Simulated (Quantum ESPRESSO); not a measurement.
# FeBO3: parallel and opposed starts, part 2 of 2

Does FeBO3 prefer parallel or opposed moments, or none?

Quantum ESPRESSO 7.5; PBE with U = 4.5 eV on Fe d (ortho-atomic projectors); plane waves with GBRV 1.5 PBE potentials, no spin-orbit coupling.

So far, absolute magnetization (μB): step 2 (start 1: ferro ++) 10.0.

### 3. Run 2, typed as antiferro +−

pw.in

```
&CONTROL
  calculation = 'scf'
  prefix = 'pwscf'
  outdir = './tmp'
  pseudo_dir = './pseudo'
  disk_io = 'nowf'
/
&SYSTEM
  ibrav = 0
  celldm(1) = 8
  nat = 10
  ntyp = 4
  ecutwfc = 40
  ecutrho = 280
  nbnd = 50
  occupations = 'smearing'
  smearing = 'fd'
  degauss = 0.00367493
  nspin = 2
  starting_magnetization(1) = 0.25
  starting_magnetization(2) = -0.25
  starting_magnetization(3) = 0
  starting_magnetization(4) = 0
/
&ELECTRONS
  conv_thr = 2d-08
  electron_maxstep = 150
  mixing_beta = 0.3
/
ATOMIC_SPECIES
Fe1    55.8450 fe_pbe_v1.5.uspp.F.UPF
Fe2    55.8450 fe_pbe_v1.5.uspp.F.UPF
B      10.8100 b_pbe_v1.4.uspp.F.UPF
O      15.9990 o_pbe_v1.2.uspp.F.UPF
CELL_PARAMETERS alat
   0.5463670657824    0.3154451724974    1.1411583635084
  -0.5463670657824    0.3154451724974    1.1411583635084
   0.0000000000000   -0.6308903450185    1.1411583635084
ATOMIC_POSITIONS crystal
Fe1     0.0000000000    0.0000000000    0.0000000000
Fe2     0.5000000000    0.5000000000    0.5000000000
B       0.2500000000    0.2500000000    0.2500000000
B       0.7500000000    0.7500000000    0.7500000000
O       0.5481000000    0.9519000000    0.2500000000
O       0.2500000000    0.5481000000    0.9519000000
O       0.9519000000    0.2500000000    0.5481000000
O       0.4519000000    0.0481000000    0.7500000000
O       0.7500000000    0.4519000000    0.0481000000
O       0.0481000000    0.7500000000    0.4519000000
K_POINTS automatic
6 6 6 0 0 0
HUBBARD {ortho-atomic}
U Fe1-3d 4.5000
U Fe2-3d 4.5000
```

Command:

```bash
$ OMP_NUM_THREADS=1 mpirun -n 4 pw.x -nk 4 -in pw.in > pw.out
```

Log:

```text
[banner, memory and clock lines left out]
Program PWSCF v.7.5 starts

     Message from routine setup:
     using ibrav=0 with symmetry is DISCOURAGED, use correct ibrav instead

     bravais-lattice index     =            0
     lattice parameter (alat)  =       8.0000  a.u.
     unit-cell volume          =     604.1928 (a.u.)^3
     number of atoms/cell      =           10
     number of atomic types    =            4
     number of electrons       =        74.00
     number of Kohn-Sham states=           50
     kinetic-energy cutoff     =      40.0000  Ry
     charge density cutoff     =     280.0000  Ry
     scf convergence threshold =      2.0E-08
     mixing beta               =       0.3000
     number of iterations used =            8  plain     mixing
     Exchange-correlation= SLA  PW   PBE  PBE
                           (   1   4   3   4   0   0   0)
     Hubbard projectors: ortho-atomic
     Hubbard parameters of DFT+U (Dudarev formulation) in eV:
     U(Fe1-3d) =  4.5000
     U(Fe2-3d) =  4.5000

     Internal variables: lda_plus_u =T, lda_plus_u_kind = 0

     Internal variables: orbital_resolved =F, hub_pot_fix =F, apply_U = F

     celldm(1)=   8.000000  celldm(2)=   0.000000  celldm(3)=   0.000000
     celldm(4)=   0.000000  celldm(5)=   0.000000  celldm(6)=   0.000000

     crystal axes: (cart. coord. in units of alat)
               a(1) = (   0.546367   0.315445   1.141158 )
               a(2) = (  -0.546367   0.315445   1.141158 )
               a(3) = (   0.000000  -0.630890   1.141158 )

     reciprocal axes: (cart. coord. in units 2 pi/alat)
               b(1) = (  0.915136  0.528354  0.292101 )
               b(2) = ( -0.915136  0.528354  0.292101 )
               b(3) = (  0.000000 -1.056708  0.292101 )

     PseudoPot. # 1 for Fe read from file:
     fe_pbe_v1.5.uspp.F.UPF
     Pseudo is Ultrasoft + core correction, Zval = 16.0

     PseudoPot. # 2 for Fe read from file:
     fe_pbe_v1.5.uspp.F.UPF
     Pseudo is Ultrasoft + core correction, Zval = 16.0

     PseudoPot. # 3 for B  read from file:
     b_pbe_v1.4.uspp.F.UPF
     Pseudo is Ultrasoft + core correction, Zval =  3.0

     PseudoPot. # 4 for O  read from file:
     o_pbe_v1.2.uspp.F.UPF
     Pseudo is Ultrasoft + core correction, Zval =  6.0

     atomic species   valence    mass     pseudopotential
     Fe1              16.00    55.84500     Fe( 1.00)
     Fe2              16.00    55.84500     Fe( 1.00)
     B                 3.00    10.81000     B ( 1.00)
     O                 6.00    15.99900     O ( 1.00)

     Starting magnetic structure
     atomic species   magnetization
     Fe1             0.250
     Fe2            -0.250
     B               0.000
     O               0.000

      6 Sym. Ops., with inversion, found

   Cartesian axes

     site n.     atom                  positions (alat units)
         1        Fe1    tau(   1) = (   0.0000000   0.0000000   0.0000000  )
         2        Fe2    tau(   2) = (   0.0000000  -0.0000000   1.7117375  )
         3        B      tau(   3) = (   0.0000000  -0.0000000   0.8558688  )
         4        B      tau(   4) = (   0.0000000  -0.0000000   2.5676063  )
         5        O      tau(   5) = (  -0.2206230   0.3154452   1.9970271  )
         6        O      tau(   6) = (  -0.1628720  -0.3487877   1.9970271  )
         7        O      tau(   7) = (   0.3834950   0.0333426   1.9970271  )
         8        O      tau(   8) = (   0.2206230  -0.3154452   1.4264480  )
         9        O      tau(   9) = (   0.1628720   0.3487877   1.4264480  )
        10        O      tau(  10) = (  -0.3834950  -0.0333426   1.4264480  )

     number of k points=    40  Fermi-Dirac smearing, width (Ry)=  0.0037
                       cart. coord. in units 2pi/alat
        k(    1) = (   0.0000000   0.0000000   0.0000000), wk =   0.0046296
        k(    2) = (   0.0000000  -0.1761179   0.0486835), wk =   0.0277778
        k(    3) = (   0.0000000  -0.3522359   0.0973670), wk =   0.0277778
        k(    4) = (  -0.0000000   0.5283538  -0.1460504), wk =   0.0138889
        k(    5) = (  -0.1525226  -0.0880590   0.0973670), wk =   0.0277778
        [... 35 further k-points ...]

     Dense  grid:    47815 G-vectors     FFT dimensions: (  60,  60,  60)

     Smooth grid:    20671 G-vectors     FFT dimensions: (  45,  45,  45)

     Check: negative core charge=   -0.000027
     Generating pointlists ...
     new r_m :   0.1976 (alat units)  1.5811 (a.u.) for type    1
     new r_m :   0.1976 (alat units)  1.5811 (a.u.) for type    2
     new r_m :   0.1344 (alat units)  1.0750 (a.u.) for type    3
     new r_m :   0.1344 (alat units)  1.0750 (a.u.) for type    4

     Initial potential from superposition of free atoms

     starting charge      71.9994, renormalised to      74.0000

     STARTING HUBBARD OCCUPATIONS:

     =================== HUBBARD OCCUPATIONS ===================
     ------------------------ ATOM    1 ------------------------
     Tr[ns(  1)] (up, down, total) =   5.00000  0.00000  5.00000
     Atomic magnetic moment for atom   1 =   5.00000
     [... lines left out ...]
     ------------------------ ATOM    2 ------------------------
     Tr[ns(  2)] (up, down, total) =   0.00000  5.00000  5.00000
     Atomic magnetic moment for atom   2 =  -5.00000
     [... lines left out ...]
     Number of occupied Hubbard levels =   10.0000

     Atomic wfc used for Hubbard projectors are orthogonalized

     Starting wfcs are   58 randomized atomic wfcs

     Self-consistent Calculation

     iteration #  1     ecut=    40.00 Ry     beta= 0.30
     Davidson diagonalization with overlap
     ethr =  1.00E-02,  avg # of iterations =  3.3

     =================== HUBBARD OCCUPATIONS ===================
     ------------------------ ATOM    1 ------------------------
     Tr[ns(  1)] (up, down, total) =   4.96055  0.26335  5.22391
     Atomic magnetic moment for atom   1 =   4.69720
     [... lines left out ...]
     ------------------------ ATOM    2 ------------------------
     Tr[ns(  2)] (up, down, total) =   0.26335  4.96054  5.22389
     Atomic magnetic moment for atom   2 =  -4.69718
     [... lines left out ...]
     Number of occupied Hubbard levels =   10.4478

     total energy              =    -707.17940311 Ry
     estimated scf accuracy    <       1.68023708 Ry

     total magnetization       =    -0.00 Bohr mag/cell
     absolute magnetization    =     9.51 Bohr mag/cell

     iteration #  2     ecut=    40.00 Ry     beta= 0.30
     Davidson diagonalization with overlap
     ethr =  2.27E-03,  avg # of iterations =  2.0

     total energy              =    -707.47933301 Ry
     estimated scf accuracy    <       0.12541802 Ry

     total magnetization       =     0.00 Bohr mag/cell
     absolute magnetization    =     8.79 Bohr mag/cell

     [... further iterations left out ...]

     iteration # 11     ecut=    40.00 Ry     beta= 0.30
     Davidson diagonalization with overlap
     ethr =  8.82E-09,  avg # of iterations =  2.0

     total energy              =    -707.50810743 Ry
     estimated scf accuracy    <       0.00000006 Ry

     total magnetization       =    -0.00 Bohr mag/cell
     absolute magnetization    =     8.98 Bohr mag/cell

     iteration # 12     ecut=    40.00 Ry     beta= 0.30
     Davidson diagonalization with overlap
     ethr =  8.22E-11,  avg # of iterations =  2.1

     Magnetic moment per site  (integrated on atomic sphere of radius R)
     atom   1 (R=0.198)  charge= 13.0205  magn=  4.0206
     atom   2 (R=0.198)  charge= 13.0205  magn= -4.0206
     atom   3 (R=0.134)  charge=  0.7615  magn=  0.0000
     atom   4 (R=0.134)  charge=  0.7615  magn=  0.0000
     atom   5 (R=0.134)  charge=  3.6814  magn= -0.0000
     atom   6 (R=0.134)  charge=  3.6814  magn= -0.0000
     atom   7 (R=0.134)  charge=  3.6814  magn= -0.0000
     atom   8 (R=0.134)  charge=  3.6814  magn= -0.0000
     atom   9 (R=0.134)  charge=  3.6814  magn= -0.0000
     atom  10 (R=0.134)  charge=  3.6814  magn= -0.0000

     End of self-consistent calculation

     =================== HUBBARD OCCUPATIONS ===================
     ------------------------ ATOM    1 ------------------------
     Tr[ns(  1)] (up, down, total) =   4.97867  0.67034  5.64901
     Atomic magnetic moment for atom   1 =   4.30833
     [... lines left out ...]
     ------------------------ ATOM    2 ------------------------
     Tr[ns(  2)] (up, down, total) =   0.67034  4.97867  5.64901
     Atomic magnetic moment for atom   2 =  -4.30832
     [... lines left out ...]
     Number of occupied Hubbard levels =   11.2980

     [... lines left out ...]
     the Fermi energy is     9.3168 ev

!    total energy              =    -707.50810757 Ry
     estimated scf accuracy    <          2.8E-09 Ry
     smearing contrib. (-TS)   =      -0.00000000 Ry
     internal energy E=F+TS    =    -707.50810757 Ry

     The total energy is F=E-TS. E is the sum of the following terms:
     one-electron contribution =    -373.70928593 Ry
     hartree contribution      =     224.16606925 Ry
     xc contribution           =    -108.67516697 Ry
     ewald contribution        =    -449.47652747 Ry
     Hubbard energy            =       0.18680355 Ry

     total magnetization       =     0.00 Bohr mag/cell
     absolute magnetization    =     8.98 Bohr mag/cell

     convergence has been achieved in  12 iterations
```

The job ended after 60 s (4 MPI ranks of Intel Xeon Platinum 8488C (Sapphire Rapids), shared host; peak memory 0.78 GiB).

Spin moment in the atom's sphere by atom:

```
atom  spin moment in the atom's sphere (μB)
 Fe1                                   4.02
 Fe2                                  -4.02
  B3                                   0.00
  B4                                   0.00
  O5                                   0.00
  O6                                   0.00
  O7                                   0.00
  O8                                   0.00
  O9                                   0.00
 O10                                   0.00
```

Numbers from this step:

```yaml
smearing_term_ts: 6.76e-11 eV
magnetization: 0 μB
absolute_magnetization: 8.982 μB
final_state: antiferromagnetic
```

Spin density in the ac plane of the conventional cell at fractional y = 0.333, with atoms of Fe and B and O within 0.2 Å of it.

Ten even steps from '0' (-6.9 e/Å³) to '9' (6.9 e/Å³), each cell a mean:
```
44555555444454
55544554555544
55445555555555
54444555797555
54445555686555
54455555555555
44555444555455
55444455555555
44444455555555
44444455555555
55555544444444
55554444444444
54455545555544
55444554444544
45544444444454
55555444202444
45555544313444
44455444444444
44455445444555
55544444444444
55555444444444
55555444444445
44444555555554
54444555555555
```
Columns run along a (4.6 Å), rows up along c (14.5 Å), edges of the conventional cell, whose origin can differ from the input's. Atoms in or near the plane, at fractional coordinates: Fe at (0.67, 0.83), Fe at (0.67, 0.33), B at (0.67, 0.08), B at (0.67, 0.58), O at (0.96, 0.08), O at (0.00, 0.75), O at (0.04, 0.42), O at (0.37, 0.58), O at (0.33, 0.92), O at (0.30, 0.25).

Valence density in the ac plane of the conventional cell at fractional y = 0.333, with atoms of Fe and B and O within 0.2 Å of it. It is the smooth field of the valence electrons, not physical close to the nuclei.

Ten steps, logarithmic in the rise over the least value, from '0' (0 e/Å³) to '9' (20 e/Å³), each cell a mean:
```
00123310000000
01367642000000
01356642343100
00012224899510
32100014798423
76410001122246
65310000000135
22100000000011
00023332111100
00146764322210
00136654322210
00012211000000
33100000000012
76410000000146
65310001343235
21100014899522
00123324898410
01367642222100
01356631000000
00112110000000
32100001111223
74200012223467
64100012222456
21000000000112
```
Columns run along a (4.6 Å), rows up along c (14.5 Å), edges of the conventional cell, whose origin can differ from the input's. Atoms in or near the plane, at fractional coordinates: Fe at (0.67, 0.83), Fe at (0.67, 0.33), B at (0.67, 0.08), B at (0.67, 0.58), O at (0.96, 0.08), O at (0.00, 0.75), O at (0.04, 0.42), O at (0.37, 0.58), O at (0.33, 0.92), O at (0.30, 0.25).

### 4. Run 3 (no spin polarisation)

pw.in: that of step 3 with these lines changed.

```diff
@@ -11,3 +11,3 @@
   nat = 10
-  ntyp = 4
+  ntyp = 3
   ecutwfc = 40
@@ -18,7 +18,2 @@
   degauss = 0.00367493
-  nspin = 2
-  starting_magnetization(1) = 0.25
-  starting_magnetization(2) = -0.25
-  starting_magnetization(3) = 0
-  starting_magnetization(4) = 0
 /
@@ -30,4 +25,3 @@
 ATOMIC_SPECIES
-Fe1    55.8450 fe_pbe_v1.5.uspp.F.UPF
-Fe2    55.8450 fe_pbe_v1.5.uspp.F.UPF
+Fe     55.8450 fe_pbe_v1.5.uspp.F.UPF
 B      10.8100 b_pbe_v1.4.uspp.F.UPF
@@ -39,4 +33,4 @@
 ATOMIC_POSITIONS crystal
-Fe1     0.0000000000    0.0000000000    0.0000000000
-Fe2     0.5000000000    0.5000000000    0.5000000000
+Fe      0.0000000000    0.0000000000    0.0000000000
+Fe      0.5000000000    0.5000000000    0.5000000000
 B       0.2500000000    0.2500000000    0.2500000000
@@ -52,3 +46,2 @@
 HUBBARD {ortho-atomic}
-U Fe1-3d 4.5000
-U Fe2-3d 4.5000
+U Fe-3d 4.5000
```

Log:

```text
     [... lines left out ...]
Program PWSCF v.7.5 starts
     [... lines left out ...]
     number of atoms/cell      =           10
     [... lines left out ...]
     number of electrons       =        74.00
     number of Kohn-Sham states=           50
     kinetic-energy cutoff     =      40.0000  Ry
     charge density cutoff     =     280.0000  Ry
     scf convergence threshold =      2.0E-08
     [... lines left out ...]
     12 Sym. Ops., with inversion, found ( 6 have fractional translation)
     [... lines left out ...]
     number of k points=    32  Fermi-Dirac smearing, width (Ry)=  0.0037
     [... lines left out ...]
     iteration # 14     ecut=    40.00 Ry     beta= 0.30
     [... lines left out ...]
     Tr[ns(  1)] =   6.18070
     [... lines left out ...]
     Tr[ns(  2)] =   6.18070
     [... lines left out ...]
     the Fermi energy is     7.8735 ev
!    total energy              =    -707.14084589 Ry
     estimated scf accuracy    <       0.00000001 Ry
     smearing contrib. (-TS)   =      -0.00634399 Ry
     [... lines left out ...]
     convergence has been achieved in  14 iterations
```

Run time: 30 s. Hardware: 4 MPI ranks; peak memory 0.56 GiB; 2 min of CPU time.

Read from the output:

* smearing term TS: 0.08631 eV
* final state: non-magnetic (no spin polarisation)

### 5. Ranking

An order is kept where moments of 0.15 μB or more survive with the typed signs; meshes match where a doubled cell samples the same k points as the first cell.

Orders:

```
               start        final state  typed order kept  energy over the lowest (meV a seeded atom)  largest site moment (μB)  net moment (μB a cell of the first run)  mesh matched  CPU time (s)
            ferro ++      ferromagnetic               yes                                       125.7                     4.072                                       10           yes         219.9
        antiferro +-  antiferromagnetic               yes                                           0                     4.021                                        0           yes         239.3
no spin polarisation       non-magnetic                 -                                        2498                         0                                        0           yes           120
```

### 6. Occupations of the corrected shells in the lowest state

Occupations of the Hubbard shells:

```
block  type  shell  spin  electrons             occupation numbers
    1   Fe1     3d    up      4.979  0.993 0.993 0.997 0.997 0.998
    1   Fe1     3d  down     0.6703  0.056 0.056 0.080 0.239 0.239
    2   Fe2     3d    up     0.6703  0.056 0.056 0.080 0.239 0.239
    2   Fe2     3d  down      4.979  0.993 0.993 0.997 0.997 0.998
```

### 7. Summary of results

| Item | Value |
| --- | --- |
| lowest state found | antiferromagnetic (from antiferro +-) |
| largest site moment | 4.02 μB |
| next state with moments | ferromagnetic, 126 meV a seeded atom higher |
| state without moments (under the same U) | 2498 meV a seeded atom higher |

What this shows: Under a U the spinless run pays the Hubbard penalty of a partly filled shell, so its energy overstates what forming the moments gains. This is the lowest of 3 collinear or spinless starts, no proof of the ground state.

[Logs and program files are shortened in this print: banners, set-up blocks, solver, clock and traceback lines can be left out without a mark of their own.]

[Logs are printed without paths, hosts, clocks, repeated set-up lines and the standing remarks that a program may print on its own settings, such as how far it seeks lower states.]

[Hosts, paths, dates, database ids (printed as entryN), source tags and the programs' standing remarks are cut or masked in the printed files.]

[Where a cell is said to come from a database of computed structures, the database is the Materials Project.]
